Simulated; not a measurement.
## MgO (Periclase, Fm-3m): mode 4 T1u against carriers, fitted and tested on a withheld row

The database entry behind the starting cell differs from later determinations by our own check (about 0.1 % long), so it need not match the best structure at ambient conditions.

System: MgO (Periclase, Fm-3m), 1 O and 1 Mg in the cell. Cell as run: a = 2.942, b = 2.942, c = 2.942 Å, angles 60.0, 60.0, 60.0°, 2 atoms. From the study “MgO (Periclase, Fm-3m): zone-centre modes against carrier density”.

Method: DFT LDA, scalar-relativistic, plane waves, PAW; PAW set soft_1. Settings shared by all rows: cutoff 420 eV. At 2 and 10 × 10²⁰ cm⁻³ the coarser mesh moves the optical modes by up to 0.01 cm⁻¹, a measure of the error left by the mesh there. The response is adiabatic: the carriers follow the ions at once. Where they cannot, as for a zone-centre mode faster than their scattering, measured shifts differ, and line shapes are not given here. The background stands for dopants without their size, scattering or local bonds, and the cell is that of the neutral crystal, although carriers also change the volume at rest, which would shift the modes as well. In a polar crystal the carriers also screen the field of the longitudinal modes, often the largest effect; only modes without that field are treated here.

Electrons count positive and holes negative; without the LO-TO term; modes are tracked from the neutral crystal by their patterns, and those within 0.3 cm⁻¹ of each other stand once; the cell of the neutral crystal is kept and the atoms are relaxed where symmetry leaves them free; all runs use 36×36×36 k points and Fermi-Dirac smearing of 0.03 eV.

Computed values, one withheld:

```tsv
carriers (10²⁰ cm⁻³)	mode 4 T1u (cm⁻¹)
0	407.07
1	406.87
2	406.67
4	?
6	405.85
10	405.01
15	403.95
```

**Question.** Choose a law, fit it, and give the withheld mode 4 T1u (carriers = 4 10²⁰ cm⁻³).

**Law.** No simple law fixes the shift; it is smooth in the density once the band edge is well sampled, so an empirical parabola is fitted to the doped rows. In symbols, ω = c0 + c1 x + c2 x², x in 10²⁰ cm⁻³, with mode 4 T1u in cm⁻¹.

**Fit.** Least squares on 5 rows gives c0 = 407.074, c1 = -0.20174 and c2 = -4.3828e-4.

```tsv
carriers (10²⁰ cm⁻³)	computed	fit	computed − fit
1	406.87	406.872	-0.002
2	406.67	406.669	0.001
6	405.85	405.848	0.002
10	405.01	405.013	-0.003
15	403.95	403.949	0.001
```

At x = 4 the slope c1 + 2 c2 x is -0.205 cm⁻¹ for each 10²⁰ cm⁻³.

**Prediction.** At carriers = 4 10²⁰ cm⁻³ the law predicts 406.260 cm⁻¹. The computed value is 406.26 cm⁻¹, within one unit of its last digit of the prediction. The row lies between fitted rows, so this is an interpolation. The miss is of the size of the rounding of the printed values.

Measured cost of this study's runs, whether or not they are used above (LDA, MgO, 2 atoms, cutoff 420 eV), all on 4 threads of Arm Neoverse N1, shared host:

| run | charge | k-mesh | runs | wall time |
| --- | --- | --- | --- | --- |
| cell relaxation | 0 | 10×10×10 to 12×12×12 | 2 | 1.4 to 3.5 s each |
| SCF | -0.027009 to 0 | 36×36×36 | 7 | 6.4 to 8.2 s each |
| DFPT phonons | -0.027009 to 0 | 29×29×29 to 36×36×36 | 9 | 47 to 88 s each |

[Logs are printed without paths, hosts, clocks, repeated set-up lines and the standing remarks that a program may print on its own settings, such as how far it seeks lower states.]

[Hosts, paths, dates, database ids (printed as entryN), source tags and the programs' standing remarks are cut or masked in the printed files.]
